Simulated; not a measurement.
## RbCl (Fm-3m): vibrational entropy S against temperature, fitted and tested on a withheld row

The database entry behind the starting cell differs from later determinations by our own check (about 0.5 % short), so it need not match the best structure at ambient conditions.

System: RbCl (Fm-3m), 1 Rb and 1 Cl in the cell. Cell as run: a = 4.736, b = 4.736, c = 4.736 Å, angles 60.0, 60.0, 60.0°, 2 atoms. From the study “Lattice dynamics of RbCl (Fm-3m)”.

Method: DFT PBE, scalar-relativistic, plane waves, PAW. Settings shared by all rows: cutoff 420 eV, 8×8×8 k-mesh, 4×4×4 q-mesh, fixed occupations. Without the field, the optical modes at Γ form one degenerate level at 102 cm⁻¹. With the macroscopic field of the longitudinal modes the top of the zone-centre spectrum lies at 161 cm⁻¹, against 102 cm⁻¹ without it. These are harmonic frequencies at zero temperature: anharmonic shifts, linewidths and thermal expansion are left out.

Harmonic thermodynamic functions per atom, from the density of states. Interpolated from a 4×4×4 q mesh.

Computed values, one withheld:

```
temperature (K)  vibrational entropy S (J/mol-atom/K)
              0                                  0.00
             50                                 10.31
            100                                 23.54
            200                                 39.61
            300                                 49.48
            400                                 56.57
            500                                 62.10
            600                                 66.62
            700                                 70.46
            800                                 73.78
            900                                 76.71
           1000                                     ?
```

Fit the rows given and predict the vibrational entropy S at temperature = 1000 K.

**Law.** At high temperature the harmonic entropy is S = 3R [ln(T/θ₀) + 1] + b/T², with kθ₀ the geometric mean of ħω, so S − 3R ln T is a straight line in 1/T² (3R = 24.943 J/(mol K), T in K). Only rows from 300 K up are used. In symbols, S − 3R ln T = c0 + c1 (10⁴/T²), with vibrational entropy S in J/mol-atom/K.

**Fit.** Least squares on 7 rows: the means are 0.0413953 for 10⁴/T² and -92.9131 for S − 3R ln T; the sums about the means are Sxx = 0.00744136 and Sxy = 0.0129261. So c1 = Sxy/Sxx = 1.7371 and c0 = -92.9131 − c1 × 0.0413953 = -92.985.

```
temperature (K)    10⁴/T²  S − 3R ln T  computed     fit  computed − fit
            300   0.11111     -92.7917     49.48  49.480           0.000
            400    0.0625     -92.8775     56.57  56.571          -0.001
            500      0.04     -92.9135     62.10  62.098           0.002
            600  0.027778     -92.9412     66.62  66.624          -0.004
            700  0.020408     -92.9462     70.46  70.457           0.003
            800  0.015625     -92.9569     73.78  73.779           0.001
            900  0.012346     -92.9649     76.71  76.711          -0.001
```

The intercept is 3R (1 − ln θ₀), so θ₀ = exp(1 − c0/3R) = 113 K, or 78.6 cm⁻¹.

**Prediction.** At temperature = 1000 K, 10⁴/T² = 0.01, the fit gives S − 3R ln T = -92.9676, so the law predicts 79.335 J/mol-atom/K. The computed value is 79.33 J/mol-atom/K, within one unit of its last digit of the prediction. The row lies beyond the fitted rows, so this is an extrapolation.

The run (DFPT phonons, PBE, RbCl, 2 atoms, k-mesh 8×8×8, cutoff 420 eV, q-mesh 4×4×4) took 72 s on 4 threads of Arm Neoverse V2, shared host.

[Logs are printed without paths, hosts, clocks, repeated set-up lines and the standing remarks that a program may print on its own settings, such as how far it seeks lower states.]

[Hosts, paths, dates, database ids (printed as entryN), source tags and the programs' standing remarks are cut or masked in the printed files.]
